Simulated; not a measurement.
Wanted: a low index with the onset over 4 eV, as computed with an electronic-structure code, LDA, independent particles, without spin-orbit coupling.

Question: Which candidate fits best?
A. BaO (Fm-3m)
B. RuS2 (Pa-3)
C. BeTe (F-43m)
D. SiC (P6_3mc)
E. K2S (Fm-3m)

Answer: D. SiC: onset 4.61 eV, n(1550 nm) = 2.70, ε∞ 7.23/7.77; BeTe: onset 3.58 eV, n(1550 nm) = 2.89, ε∞ 8.18; BaO: onset 2.09 eV, n(1550 nm) = 2.14, ε∞ 4.53; RuS2: onset 1.70 eV, n(1550 nm) = 4.28, ε∞ 17.33; K2S: onset 2.33 eV, n(1550 nm) = 1.95, ε∞ 3.73. Onset means α over 10⁴ cm⁻¹ along the first axis, or the direct gap if that lies higher, at a semilocal gap, which is as a rule too small; an indirect gap lets a real crystal absorb weakly lower down.

Measured cost of this study's runs, whether or not they are used above (cutoff 420 eV), on shared hosts:

| run | level | formula | atoms | k-mesh | dense mesh | hardware | wall time |
| --- | --- | --- | --- | --- | --- | --- | --- |
| SCF and bands | PBE | SiC | 4 | 8×8×5 | – | 4 threads of Arm Neoverse V1 | 1.5 s |
| SCF and optical response | LDA | SiC | 4 | 8×8×5 | 12×12×6 | 4 threads of Arm Neoverse V1 | 21 s |
| SCF and bands | PBE | BeTe | 2 | 7×7×7 | – | 4 threads of AMD EPYC 9R14 (Zen 4) | 0.65 s |
| SCF and optical response | LDA | BeTe | 2 | 7×7×7 | 8×8×8 | 4 threads of AMD EPYC 9R14 (Zen 4) | 3.4 s |
| SCF and bands | PBE | BaO | 2 | 7×7×7 | – | 4 threads of Intel Xeon Platinum 8375C at 2.90GHz (Ice Lake) | 2.7 s |
| SCF and optical response | LDA | BaO | 2 | 7×7×7 | 8×8×8 | 4 threads of Intel Xeon Platinum 8375C at 2.90GHz (Ice Lake) | 3.2 s |
| SCF and bands | PBE | RuS2 | 12 | 4×4×4 | – | 4 threads of Arm Neoverse V1 | 9 s |
| SCF and optical response | LDA | RuS2 | 12 | 4×4×4 | 4×4×4 | 4 threads of Arm Neoverse V1 | 68 s |
| SCF and bands | PBE | K2S | 3 | 5×5×5 | – | 4 threads of Intel Xeon Platinum 8259CL at 2.50GHz (Skylake/Cascade Lake) | 5.2 s |
| SCF and optical response | LDA | K2S | 3 | 5×5×5 | 6×6×6 | 4 threads of Intel Xeon Platinum 8259CL at 2.50GHz (Skylake/Cascade Lake) | 6.2 s |
